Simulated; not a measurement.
# SnO2 (P4_2/mnm): Se_O, q = −1

Wanted: the geometry of Se_O at charge −1 in SnO2 (P4_2/mnm), and the states that it brings. We take a cell of 72 host atoms with 1 O taken out and 1 Se put in.

Program: an electronic-structure code. Level of theory: plane-wave PAW DFT, r2SCAN; relaxation and single points of a defect supercell at fixed charge in a uniform background. Results are calculated unless marked as measured.

## 1. The structure

The cell holds 72 atoms: 24 Sn, 47 O and 1 Se. Cell: a = 9.516 Å, b = 9.516 Å, c = 9.602 Å, α = 90.0°, β = 90.0°, γ = 90.0°. It derives from SnO2 (space group P4_2/mnm). Nearest the centre at fractional (0.403, 0.597, 0.500): Se28 at 0.00 Å, Sn25 at 2.06 Å, Sn62 at 2.07 Å, Sn68 at 2.07 Å, O45 at 2.61 Å, O65 at 2.92 Å, O71 at 2.92 Å, O30 at 2.92 Å. The cell carries charge −1.

Known beforehand: the electronic dielectric constant, (4.60, 4.60, 4.91), and the static one, (13.48, 13.48, 10.42), from a response run on this crystal (DFPT, PBEsol) at that run's own cell.

The cell's shortest repeat is 9.5 Å.

Spin is on, and the cell's moment is fixed at 1 μB.

## 2. Relaxing the atoms, r2SCAN

Random displacements of about 0.05 Å break the site symmetry at the start, so that the relaxation can reach a distorted minimum if there is one. Forces are taken at one point at (¼, ¼, ¼). The cell holds 1 electron more than the neutral one, with a uniform background that keeps it neutral on the whole. The electron count is odd, so at least one spin is unpaired; this run locks the moment at 1 μB.

Contents of qm1_M1.relax/input.yaml:

```yaml
crystal:
  lattice:
    - [9.51550307, 0.0, 0.0]
    - [0.0, 9.51550307, 0.0]
    - [0.0, 0.0, 9.60204439]
  atoms:
    - { symbol: Sn, position: [0.25, 0.25, 0.16666667] }
    - { symbol: Sn, position: [0.0, 0.0, 0.0] }
    - { symbol: O, position: [0.09702862, 0.40297138, 0.16666667] }
    - { symbol: O, position: [0.40297138, 0.09702862, 0.16666667] }
    - { symbol: O, position: [0.15297138, 0.15297138, 0.0] }
    - { symbol: O, position: [0.34702862, 0.34702862, 0.0] }
    - { symbol: Sn, position: [0.25, 0.25, 0.5] }
    - { symbol: Sn, position: [0.0, 0.0, 0.33333333] }
    - { symbol: O, position: [0.09702862, 0.40297138, 0.5] }
    - { symbol: O, position: [0.40297138, 0.09702862, 0.5] }
    - { symbol: O, position: [0.15297138, 0.15297138, 0.33333333] }
    - { symbol: O, position: [0.34702862, 0.34702862, 0.33333333] }
    - { symbol: Sn, position: [0.25, 0.25, 0.83333333] }
    - { symbol: Sn, position: [0.0, 0.0, 0.66666667] }
    - { symbol: O, position: [0.09702862, 0.40297138, 0.83333333] }
    - { symbol: O, position: [0.40297138, 0.09702862, 0.83333333] }
    - { symbol: O, position: [0.15297138, 0.15297138, 0.66666667] }
    - { symbol: O, position: [0.34702862, 0.34702862, 0.66666667] }
    - { symbol: Sn, position: [0.25, 0.75, 0.16666667] }
    - { symbol: Sn, position: [0.0, 0.5, 0.0] }
    - { symbol: O, position: [0.09702862, 0.90297138, 0.16666667] }
    - { symbol: O, position: [0.40297138, 0.59702862, 0.16666667] }
    - { symbol: O, position: [0.15297138, 0.65297138, 0.0] }
    - { symbol: O, position: [0.34702862, 0.84702862, 0.0] }
    - { symbol: Sn, position: [0.25, 0.75, 0.5] }
    - { symbol: Sn, position: [0.0, 0.5, 0.33333333] }
    - { symbol: O, position: [0.09702862, 0.90297138, 0.5] }
    - { symbol: Se, position: [0.40297138, 0.59702862, 0.5] }
    - { symbol: O, position: [0.15297138, 0.65297138, 0.33333333] }
    - { symbol: O, position: [0.34702862, 0.84702862, 0.33333333] }
    - { symbol: Sn, position: [0.25, 0.75, 0.83333333] }
    - { symbol: Sn, position: [0.0, 0.5, 0.66666667] }
    - { symbol: O, position: [0.09702862, 0.90297138, 0.83333333] }
    - { symbol: O, position: [0.40297138, 0.59702862, 0.83333333] }
    - { symbol: O, position: [0.15297138, 0.65297138, 0.66666667] }
    - { symbol: O, position: [0.34702862, 0.84702862, 0.66666667] }
    - { symbol: Sn, position: [0.75, 0.25, 0.16666667] }
    - { symbol: Sn, position: [0.5, 0.0, 0.0] }
    - { symbol: O, position: [0.59702862, 0.40297138, 0.16666667] }
    - { symbol: O, position: [0.90297138, 0.09702862, 0.16666667] }
    - { symbol: O, position: [0.65297138, 0.15297138, 0.0] }
    - { symbol: O, position: [0.84702862, 0.34702862, 0.0] }
    - { symbol: Sn, position: [0.75, 0.25, 0.5] }
    - { symbol: Sn, position: [0.5, 0.0, 0.33333333] }
    - { symbol: O, position: [0.59702862, 0.40297138, 0.5] }
    - { symbol: O, position: [0.90297138, 0.09702862, 0.5] }
    - { symbol: O, position: [0.65297138, 0.15297138, 0.33333333] }
    - { symbol: O, position: [0.84702862, 0.34702862, 0.33333333] }
    - { symbol: Sn, position: [0.75, 0.25, 0.83333333] }
    - { symbol: Sn, position: [0.5, 0.0, 0.66666667] }
    - { symbol: O, position: [0.59702862, 0.40297138, 0.83333333] }
    - { symbol: O, position: [0.90297138, 0.09702862, 0.83333333] }
    - { symbol: O, position: [0.65297138, 0.15297138, 0.66666667] }
    - { symbol: O, position: [0.84702862, 0.34702862, 0.66666667] }
    - { symbol: Sn, position: [0.75, 0.75, 0.16666667] }
    - { symbol: Sn, position: [0.5, 0.5, 0.0] }
    - { symbol: O, position: [0.59702862, 0.90297138, 0.16666667] }
    - { symbol: O, position: [0.90297138, 0.59702862, 0.16666667] }
    - { symbol: O, position: [0.65297138, 0.65297138, 0.0] }
    - { symbol: O, position: [0.84702862, 0.84702862, 0.0] }
    - { symbol: Sn, position: [0.75, 0.75, 0.5] }
    - { symbol: Sn, position: [0.5, 0.5, 0.33333333] }
    - { symbol: O, position: [0.59702862, 0.90297138, 0.5] }
    - { symbol: O, position: [0.90297138, 0.59702862, 0.5] }
    - { symbol: O, position: [0.65297138, 0.65297138, 0.33333333] }
    - { symbol: O, position: [0.84702862, 0.84702862, 0.33333333] }
    - { symbol: Sn, position: [0.75, 0.75, 0.83333333] }
    - { symbol: Sn, position: [0.5, 0.5, 0.66666667] }
    - { symbol: O, position: [0.59702862, 0.90297138, 0.83333333] }
    - { symbol: O, position: [0.90297138, 0.59702862, 0.83333333] }
    - { symbol: O, position: [0.65297138, 0.65297138, 0.66666667] }
    - { symbol: O, position: [0.84702862, 0.84702862, 0.66666667] }
  host:
    repeats: [2, 2, 3]
    atoms:
      - { symbol: Sn, position: [0.5, 0.5, 0.5] }
      - { symbol: Sn, position: [0.0, 0.0, 0.0] }
      - { symbol: O, position: [0.19405723, 0.80594277, 0.5] }
      - { symbol: O, position: [0.80594277, 0.19405723, 0.5] }
      - { symbol: O, position: [0.30594277, 0.30594277, 0.0] }
      - { symbol: O, position: [0.69405723, 0.69405723, 0.0] }
total_charge: -1
basis:
  ecutwfc: 500
  xc_grid: 2
hamiltonian:
  xc: r2scan
  pseudopotentials: { kind: paw, paw: { folder: soft_1 } }
kpoints:
  mp_grid: { grid: [1, 1, 1], shift: [0.25, 0.25, 0.25] }
magnetization:
  spin_polarized: true
  initial_magnetization: 1
  spin_locking: { lock_magnetization: hard }
scf:
  occupations: { method: fixed }
  max_iter: 100
output:
  forces: true
  charged_corrections:
    epsilon: [4.6, 4.6, 4.91]
    static_epsilon: [13.48, 13.48, 10.42]
    defect_position: [0.402971, 0.597029, 0.5]
relax:
  f_tol: 0.02
  max_steps: 80
  random_displacement: { amplitude: 0.05, seed: 2843 }
checkpoint:
  write: "../qm1_M1.relax.run"
  compress: false
  write_wavefunctions: true
  write_every: 100000
```

Started as:

```bash
> dft run input.yaml --threads 4 --pin off --max-ram 15073MiB --backend cpu --events-out ev --progress --plain --runs-dir out
```

Numbers of over 12 decimals in the logs are rounded to 6 here.

The log of the run:

```text
[... repeated set-up lines and file paths are left out, and long positions are rounded to six places ...]
Warning: This run holds its total moment fixed (magnetization.spin_locking.lock_magnetization: hard) and mixes its density by anderson or broyden (scf.mixing.algorithm, typed or taken by auto). [...]
Engine: dft, x86_64-unknown-linux-gnu
Pseudopotentials: kind: paw
Pseudopotential: Sn, paw, valence charge 14, recommended cutoff 500 eV (meta_gga), soft_1/Sn.paw
Pseudopotential: O, paw, valence charge 6, recommended cutoff 500 eV (meta_gga), soft_1/O.paw
Pseudopotential: Se, paw, valence charge 16, recommended cutoff 500 eV (meta_gga), soft_1/Se.paw
Functional definition: r2SCAN
  parameter k0 = 0.174
  parameter k1 = 0.065
  parameter a1 = 4.9479
  exchange = r2scan_x(k0 = k0, k1 = k1, a1 = a1)
  correlation = r2scan_c
Crystal: 72 atoms, lattice volume = 869.415 Å³
Basis set: ecut = 500 eV, 22119 PW (Γ), exchange–correlation on 144×144×144 points (8 copies of the dense FFT grid, shifted against one another)
Bands: 390, of which v1, the nominal top of the filled ones, is band 318 counted from 1 (317 counted from 0)
Symmetry: 1 space group operations
k-points: 1
Non-local potential: Sn, projectors of the file, l = 0: 2, l = 1: 2, l = 2: 2, l = 3: 1
Non-local potential: O, projectors of the file, l = 0: 2, l = 1: 2, l = 2: 1
Non-local potential: Se, projectors of the file, l = 0: 2, l = 1: 2, l = 2: 3, l = 3: 1
PAW form: soft (Blöchl's): semilocal exchange-correlation on the pseudo side does not see the compensation charge
PAW frozen core: Sn, regenerated for the run's functional (the file was generated under x = pbe(κ = 0.804, μ = 0.219515), c = pbe(β = 0.066725))
PAW frozen core: O, regenerated for the run's functional (the file was generated under x = pbe(κ = 0.804, μ = 0.219515), c = pbe(β = 0.066725))
PAW frozen core: Se, regenerated for the run's functional (the file was generated under x = pbe(κ = 0.804, μ = 0.219515), c = pbe(β = 0.066725))
PAW one-centre angular grid: Sn, 590 points (default); XC on 160 Gauss nodes
PAW one-centre angular grid: O, 302 points (default); XC on 160 Gauss nodes
PAW one-centre angular grid: Se, 590 points (default); XC on 160 Gauss nodes
Initial density: superposition of atomic densities (chi_scale 0.1, normalization cell, long waves kept (reshape's long-wave potential 0.37 eV rms))
Starting moments: Σ|m| = 1 μB on 72 of 72 sites
Initial wavefunctions: pseudopotential atomic-orbital guess
Functional: x = r2scan, c = r2scan; τ floored in thin density (d = 2e-4 eV/Å³)
SCF iter   1: F=—  HF=-177120.591890 eV  |F-HF|=—  |Δ(HF+E_count)|=         —  Δρ=4.05e-2 (↑3.95e-2 ↓4.05e-2)  dr2=4.65e1  dr2_τ=1.52e0  dr2_m=5.45e-3  M=1.000 μB ∫|m|=1.015 μB  β_m=1.20  ethr=3.10e-3  ⟨swp⟩=4.0  Hψ=2650  notcnv=0  defer=138
preconditioner: auto → Resta (q_TF=auto, 2.589 Å⁻¹)  ε∞=3.2  [insulator: Δε(μ)=1.474 eV  Ē_g=21.080 eV  n_scr=250 (ndim 8)  ℏωp=31.5 eV  f_vac=0.000  ε∞_Penn≈3.2]
spin=Collinear: Resta preconditioning applied to the charge; magnetization (m = ρ↑ − ρ↓) channel mixes plain (no charge-response kernel on spin).
SCF iter   2: F=—  HF=-177117.639574 eV  |F-HF|=—  |Δ(HF+E_count)|=    2.95e0  Δρ=2.64e-2 (↑2.64e-2 ↓2.63e-2)  dr2=1.82e1  dr2_τ=1.20e-1  dr2_m=1.01e-4  M=1.000 μB ∫|m|=1.061 μB  β_m=1.20  ethr=3.10e-3  ⟨swp⟩=3.0  Hψ=1494  notcnv=0  defer=137  κ⁻¹=1.0e0(r=1)
SCF iter   3: F=—  HF=-177117.876699 eV  |F-HF|=—  |Δ(HF+E_count)|=   2.37e-1  Δρ=1.31e-2 (↑1.30e-2 ↓1.31e-2)  dr2=3.14e0  dr2_τ=4.23e-2  dr2_m=1.22e-4  M=1.000 μB ∫|m|=1.076 μB  β_m=1.20  ethr=2.87e-3  ⟨swp⟩=2.0  Hψ=890  notcnv=0  defer=138  κ⁻¹=8.9e-2(r=2)
SCF iter   4: F=—  HF=-177118.188331 eV  |F-HF|=—  |Δ(HF+E_count)|=   3.12e-1  Δρ=6.34e-3 (↑6.34e-3 ↓6.27e-3)  dr2=5.71e-1  dr2_τ=1.53e-2  dr2_m=5.94e-5  M=1.000 μB ∫|m|=1.078 μB  β_m=1.20  ethr=4.95e-4  ⟨swp⟩=3.0  Hψ=1276  notcnv=0  defer=141  κ⁻¹=1.3e-2(r=3)
SCF iter   5: F=—  HF=-177118.285970 eV  |F-HF|=—  |Δ(HF+E_count)|=   9.76e-2  Δρ=1.36e-3 (↑1.36e-3 ↓1.34e-3)  dr2=4.33e-2  dr2_τ=7.21e-4  dr2_m=3.73e-5  M=1.000 μB ∫|m|=1.078 μB  β_m=1.20  ethr=9.00e-5  ⟨swp⟩=3.0  Hψ=1488  notcnv=0  defer=141  κ⁻¹=4.8e-4(r=4)
SCF iter   6: F=—  HF=-177118.303214 eV  |F-HF|=—  |Δ(HF+E_count)|=   1.72e-2  Δρ=6.72e-4 (↑6.41e-4 ↓6.72e-4)  dr2=8.00e-3  dr2_τ=2.32e-4  dr2_m=7.49e-5  M=1.000 μB ∫|m|=1.079 μB  β_m=1.20  ethr=6.81e-6  ⟨swp⟩=3.0  Hψ=1275  notcnv=0  defer=141  κ⁻¹=1.3e-4(r=5)
SCF iter   7: F=—  HF=-177118.307294 eV  |F-HF|=—  |Δ(HF+E_count)|=   4.08e-3  Δρ=2.34e-4 (↑2.33e-4 ↓2.34e-4)  dr2=9.89e-4  dr2_τ=2.35e-5  dr2_m=4.53e-6  M=1.000 μB ∫|m|=1.079 μB  β_m=1.20  ethr=1.26e-6  ⟨swp⟩=2.0  Hψ=1272  notcnv=0  defer=141  κ⁻¹=2.4e-5(r=6)
SCF iter   8: F=—  HF=-177118.307541 eV  |F-HF|=—  |Δ(HF+E_count)|=   2.47e-4  Δρ=1.18e-4 (↑1.18e-4 ↓1.13e-4)  dr2=2.80e-4  dr2_τ=6.25e-6  dr2_m=1.53e-6  M=1.000 μB ∫|m|=1.079 μB  β_m=1.20  ethr=1.56e-7  ⟨swp⟩=2.0  Hψ=1278  notcnv=0  defer=141  κ⁻¹=6.5e-6(r=7)
SCF iter   9: F=—  HF=-177118.307561 eV  |F-HF|=—  |Δ(HF+E_count)|=   2.03e-5  Δρ=4.69e-5 (↑4.69e-5 ↓4.29e-5)  dr2=5.10e-5  dr2_τ=5.65e-7  dr2_m=5.54e-7  M=1.000 μB ∫|m|=1.078 μB  β_m=1.20  ethr=4.41e-8  ⟨swp⟩=2.0  Hψ=1278  notcnv=0  defer=141  κ⁻¹=1.8e-6(r=8)
SCF iter  10: F=-177118.307572 eV  HF=-177118.307577 eV  |F-HF|=4.73e-6  |Δ(HF+E_count)|=   1.58e-5  Δρ=1.70e-5 (↑1.59e-5 ↓1.70e-5)  dr2=7.15e-6  dr2_τ=8.53e-8  dr2_m=3.39e-8  M=1.000 μB ∫|m|=1.079 μB  ethr=1.57e-9  ⟨swp⟩=4.0  Hψ=2349  notcnv=0
SCF 1 converged in 10 iterations: F = -177118.307572 eV  dr2 = 7.15e-6
  greatest PAW one-centre occupation: 1.000 electrons in one spin orbital (limit 2), on the Se atom at site 27 (counted from 0), in its partial waves of l = 2
relax step   1: F+E_penalty+E_count = -177118.30757240 eV  Δ(F+E_penalty+E_count) = +0.000e0 eV  max|allowed force component| = 1.048e1 eV/Å  Δτ_max = 0.0000 Å  (10 SCF iters, dr2 threshold 1.00e-5 eV, accepted)
[... the SCF cycles and remarks between the steps are left out from here to the last step ...]
relax step   2: F+E_penalty+E_count = -177123.27738790 eV  Δ(F+E_penalty+E_count) = -4.970e0 eV  max|allowed force component| = 2.241e0 eV/Å  Δτ_max = 0.1948 Å  (7 SCF iters, dr2 threshold 1.00e-4 eV, accepted)
relax step   3: F+E_penalty+E_count = -177124.79447647 eV  Δ(F+E_penalty+E_count) = -1.517e0 eV  max|allowed force component| = 1.009e0 eV/Å  Δτ_max = 0.2000 Å  (7 SCF iters, dr2 threshold 1.00e-4 eV, accepted)
[...]
SCF iter   2: F=—  HF=-177125.033266 eV  |F-HF|=—  |Δ(HF+E_count)|=   3.76e-4  Δρ=1.06e-4 (↑1.06e-4 ↓1.06e-4)  dr2=1.66e-4  dr2_τ=2.57e-6  dr2_m=9.28e-9  M=1.000 μB ∫|m|=1.077 μB  β_m=1.20  ethr=5.48e-8  ⟨swp⟩=2.0  Hψ=1461  notcnv=0  defer=141  κ⁻¹=1.0e0(r=1)
SCF iter   3: F=—  HF=-177125.033261 eV  |F-HF|=—  |Δ(HF+E_count)|=   4.93e-6  Δρ=5.90e-5 (↑5.90e-5 ↓5.90e-5)  dr2=5.48e-5  dr2_τ=1.05e-6  dr2_m=3.88e-9  M=1.000 μB ∫|m|=1.077 μB  β_m=1.20  ethr=2.61e-8  ⟨swp⟩=2.0  Hψ=645  notcnv=0  defer=137  κ⁻¹=2.6e-2(r=2)
SCF iter   4: F=—  HF=-177125.034334 eV  |F-HF|=—  |Δ(HF+E_count)|=   1.07e-3  Δρ=1.52e-5 (↑1.52e-5 ↓1.52e-5)  dr2=6.97e-6  dr2_τ=5.62e-8  dr2_m=1.44e-9  M=1.000 μB ∫|m|=1.077 μB  β_m=1.20  ethr=8.62e-9  ⟨swp⟩=2.0  Hψ=1274  notcnv=0  defer=137  κ⁻¹=5.2e-4(r=3)
SCF iter   5: F=—  HF=-177125.034335 eV  |F-HF|=—  |Δ(HF+E_count)|=   1.31e-6  Δρ=7.54e-6 (↑7.43e-6 ↓7.54e-6)  dr2=1.68e-6  dr2_τ=1.86e-8  dr2_m=2.49e-9  M=1.000 μB ∫|m|=1.077 μB  β_m=1.20  ethr=1.10e-9  ⟨swp⟩=2.0  Hψ=934  notcnv=0  defer=137  κ⁻¹=2.9e-4(r=4)
SCF iter   6: F=—  HF=-177125.034335 eV  |F-HF|=—  |Δ(HF+E_count)|=   1.72e-7  Δρ=2.74e-6 (↑2.74e-6 ↓2.58e-6)  dr2=1.53e-7  dr2_τ=2.93e-9  dr2_m=1.32e-9  M=1.000 μB ∫|m|=1.077 μB  β_m=1.20  ethr=2.65e-10  ⟨swp⟩=2.0  Hψ=1137  notcnv=0  defer=137  κ⁻¹=1.0e-4(r=5)
SCF iter   7: F=-177125.034335 eV  HF=-177125.034335 eV  |F-HF|=5.00e-8  |Δ(HF+E_count)|=   5.75e-8  Δρ=1.43e-6 (↑1.37e-6 ↓1.43e-6)  dr2=3.36e-8  dr2_τ=7.52e-10  dr2_m=2.24e-10  M=1.000 μB ∫|m|=1.077 μB  ethr=1.57e-11  ⟨swp⟩=4.0  Hψ=2329  notcnv=0
SCF 8 converged in 7 iterations: F = -177125.034335 eV  dr2 = 3.36e-8
relax step   8: F+E_penalty+E_count = -177125.03433549 eV  Δ(F+E_penalty+E_count) = -3.423e-4 eV  max|allowed force component| = 7.609e-3 eV/Å  Δτ_max = 0.0041 Å  (7 SCF iters, accepted)
NSCF: frozen V_eff on 1 k-points
the band table was solved once a step of the walk had ended and its energy, with any forces and stress, was formed, with the checks that follow a solve (3316 applications of the Hamiltonian). They found nothing against the state; [...]
iter 1 solved again at ethr=5.30e-12 eV; its pass at ethr=3.10e-3 eV (dr2=3.36e-8 eV) is discarded
SCF iter   1: F=—  HF=-177125.034335 eV  |F-HF|=—  |Δ(HF+E_count)|=         —  Δρ=1.43e-6 (↑1.37e-6 ↓1.43e-6)  dr2=3.37e-8  dr2_τ=7.52e-10  dr2_m=2.24e-10  M=1.000 μB ∫|m|=1.077 μB  β_m=1.20  ethr=5.30e-12  ⟨swp⟩=1.0  Hψ=2168  notcnv=0
SCF iter   2: F=-177125.034335 eV  HF=-177125.034335 eV  |F-HF|=2.85e-8  |Δ(HF+E_count)|=   2.60e-8  Δρ=1.06e-6 (↑1.06e-6 ↓1.05e-6)  dr2=2.08e-8  dr2_τ=4.08e-10  dr2_m=7.95e-12  M=1.000 μB ∫|m|=1.077 μB  ethr=5.30e-12  ⟨swp⟩=2.5  Hψ=1424  notcnv=0
SCF 9 converged in 2 iterations: F = -177125.034335 eV  dr2 = 2.08e-8
NSCF: frozen V_eff on 1 k-points
the band table was solved once a step of the walk had ended and its energy, with any forces and stress, was formed, with the checks that follow a solve (2432 applications of the Hamiltonian). They found nothing against the state; [...]
SCF converged after 2 iterations
Stability not checked: this state was not tested for a lower state beside it, because the mixer in use, unlike msr1, does not test its closes by its own steps (another_mixer; see scf.mixing.algorithm and scf.lower_state_search)
Magnetization: 1.0000 μB (318.0000 up, 317.0000 down)
Absolute magnetization: 1.0590 μB (∫|ρ↑−ρ↓|, with the PAW one-centre terms)
Spin contamination: 0.0002 ħ² per cell (⟨S²⟩ above its minimum at these occupations)
Per-site moments (μB) at R_I (Å): [(0.00752883, 0.845018), (0.00661421, 0.839331), (0.00653574, 0.846381), [... 69 left out ...]
Free energy (F): -177125.034335 eV
Harris-Foulkes:  -177125.034335 eV  (|F-HF|=2.85e-8)
Internal energy: -177125.034335 eV  (E = F + TS)
E sigma→0 (E₀):  -177125.034335 eV
Fermi energy:    12.121353 (↑ 12.121353, ↓ 9.814536) eV
--- Per-component energies (eV) ---
  E_band       = -2109.651338
  E_kinetic    = 12244.584320
  E_local      = -40049.231972  (includes V_loc(G=0)·N_el)
  E_nonlocal   = 5575.283752
  E_hartree    = 18562.117249
  E_xc         = -6188.625033
  E_vxc        = -6939.168267  (∫ρ·V_xc dr)
  E_paw        = -115496.591816  (= ΣΔE_a)
  E_vpaw       = -10498.350942  (= ΣTr[D̂ρ^β])
  E_aug_tail   = 0.014879  (compensation charges beyond the density's cutoff)
  E_vtau       = 432.982141  (kinetic-family band-sum trace: ∫τ·v_τ [+ j·A + Jᵃ·Aᵃ] dr)
  E_ewald      = -51786.967430
  E_core_change = 14.381716  (= ΣΔE_core)
  E_smearing   = -0.000000  (= −TS)
  E_closure    = 0.000000  (closes the sum)
  E_deformation_potential = -17.915117  (in the stress; not in F)
  Σ components = -177125.034335   (vs F -177125.034335, Δ=0.00e0)
--- Forces (eV/Å), atoms counted from 1 ---
  atom   1  Sn    -0.00100320    -0.00423457    -0.00166046
  atom   2  Sn    -0.00070812     0.00248557     0.00013334
  [... 22 atoms left out ...]
  atom  25  Sn    -0.00073905     0.00761486    -0.00027111
  [... 2 atoms left out ...]
  atom  28  Se     0.00503223    -0.00147599     0.00376605
  atom  29  O      0.00166522    -0.00160516    -0.00001936
  [... 5 atoms left out ...]
  atom  35  O      0.00158367    -0.00209662     0.00056287
  atom  36  O     -0.00213231    -0.00241388    -0.00356501
  [... 8 atoms left out ...]
  atom  45  O     -0.00268544     0.00381125     0.00007691
  [... 16 atoms left out ...]
  atom  62  Sn     0.00129082    -0.00194873     0.00227279
  [... 2 atoms left out ...]
  atom  65  O     -0.00552393    -0.00273008     0.00471537
  [... 2 atoms left out ...]
  atom  68  Sn     0.00083661    -0.00093977    -0.00286426
  [... 2 atoms left out ...]
  atom  71  O     -0.00613716    -0.00199895    -0.00598760
  [... 1 atom left out ...]
  max |Σ_I F_I| component: 7.88e-4 eV/Å
--- Charged-cell corrections in eV (Makov–Payne, q = -1.000 e, ε = [13.480, 13.480, 10.420]) ---
  F (periodic)     = -177125.034335  (uncorrected; the corrections below are reported, never added to it)
  E_corr1          = +0.171879  (monopole, q²α_M/2ε̄L, of the cell on which ε is isotropic)
  F Makov-Payne    = -177124.862456  (F + E_corr1; no measured alignment; for a localised charge, not one spread in a band: unchecked)
  no potential alignment in this run, which stands beside a crystal: run the host's input off dft write-host-input, and read the two finished runs by dft place-levels (neither reads a slab, a wire or a sheet, whose cell leaves a vacuum)
--- Band table (eV) ---
  k-point 0 ↑: bands = ["-37.0525", "-37.0518", "-36.9673", "-36.9206", [... 382 left out ...] "21.0323", "21.1037", "21.1396", "21.2007"]
  k-point 0 ↓: bands = ["-37.0497", "-37.0490", "-36.9622", "-36.9143", [... 382 left out ...] "21.0705", "21.1432", "21.1781", "21.2383"]
--- Relaxed structure (8 steps of the walk, 8 accepted, 0 SCFs on fresh bases) ---
  F+E_penalty+E_count = -177125.03433549 eV   max|allowed force component| = 7.609e-3 eV/Å
  atoms:
    - { symbol: Sn, position: [0.250067, 0.248181, 0.165610] }
    - { symbol: Sn, position: [0.001703, -0.002664, -0.000266] }
    [... 22 atoms left out ...]
    - { symbol: Sn, position: [0.215546, 0.765519, 0.499691] }
    [... 2 atoms left out ...]
    - { symbol: Se, position: [0.436584, 0.648852, 0.499720] }
    - { symbol: O, position: [0.143984, 0.656672, 0.329360] }
    [... 5 atoms left out ...]
    - { symbol: O, position: [0.143902, 0.656754, 0.669861] }
    - { symbol: O, position: [0.328883, 0.864637, 0.669228] }
    [... 8 atoms left out ...]
    - { symbol: O, position: [0.597428, 0.391055, 0.499706] }
    [... 16 atoms left out ...]
    - { symbol: Sn, position: [0.511925, 0.483404, 0.322499] }
    [... 2 atoms left out ...]
    - { symbol: O, position: [0.674045, 0.636479, 0.327050] }
    [... 2 atoms left out ...]
    - { symbol: Sn, position: [0.511837, 0.483318, 0.676984] }
    [... 2 atoms left out ...]
    - { symbol: O, position: [0.673869, 0.636576, 0.672157] }
    [... 1 atom left out ...]
```

It took 6.8 min on 4 threads of Intel Xeon 6975P-C (Granite Rapids), shared host; peak memory 5.1 GiB; 26 min of CPU time.

(Continued in part 2 of 2.)

[Logs are printed without paths, hosts, clocks, repeated set-up lines and the standing remarks that a program may print on its own settings, such as how far it seeks lower states.]

[Hosts, paths, dates, database ids (printed as entryN), source tags and the programs' standing remarks are cut or masked in the printed files.]

[A defect's name tells the site on which it was built; relaxed atoms can leave that site.]

[For some hosts the program warned that the k-mesh of the response run may be too coarse for force constants and the static dielectric constant; such warnings are not shown here.]
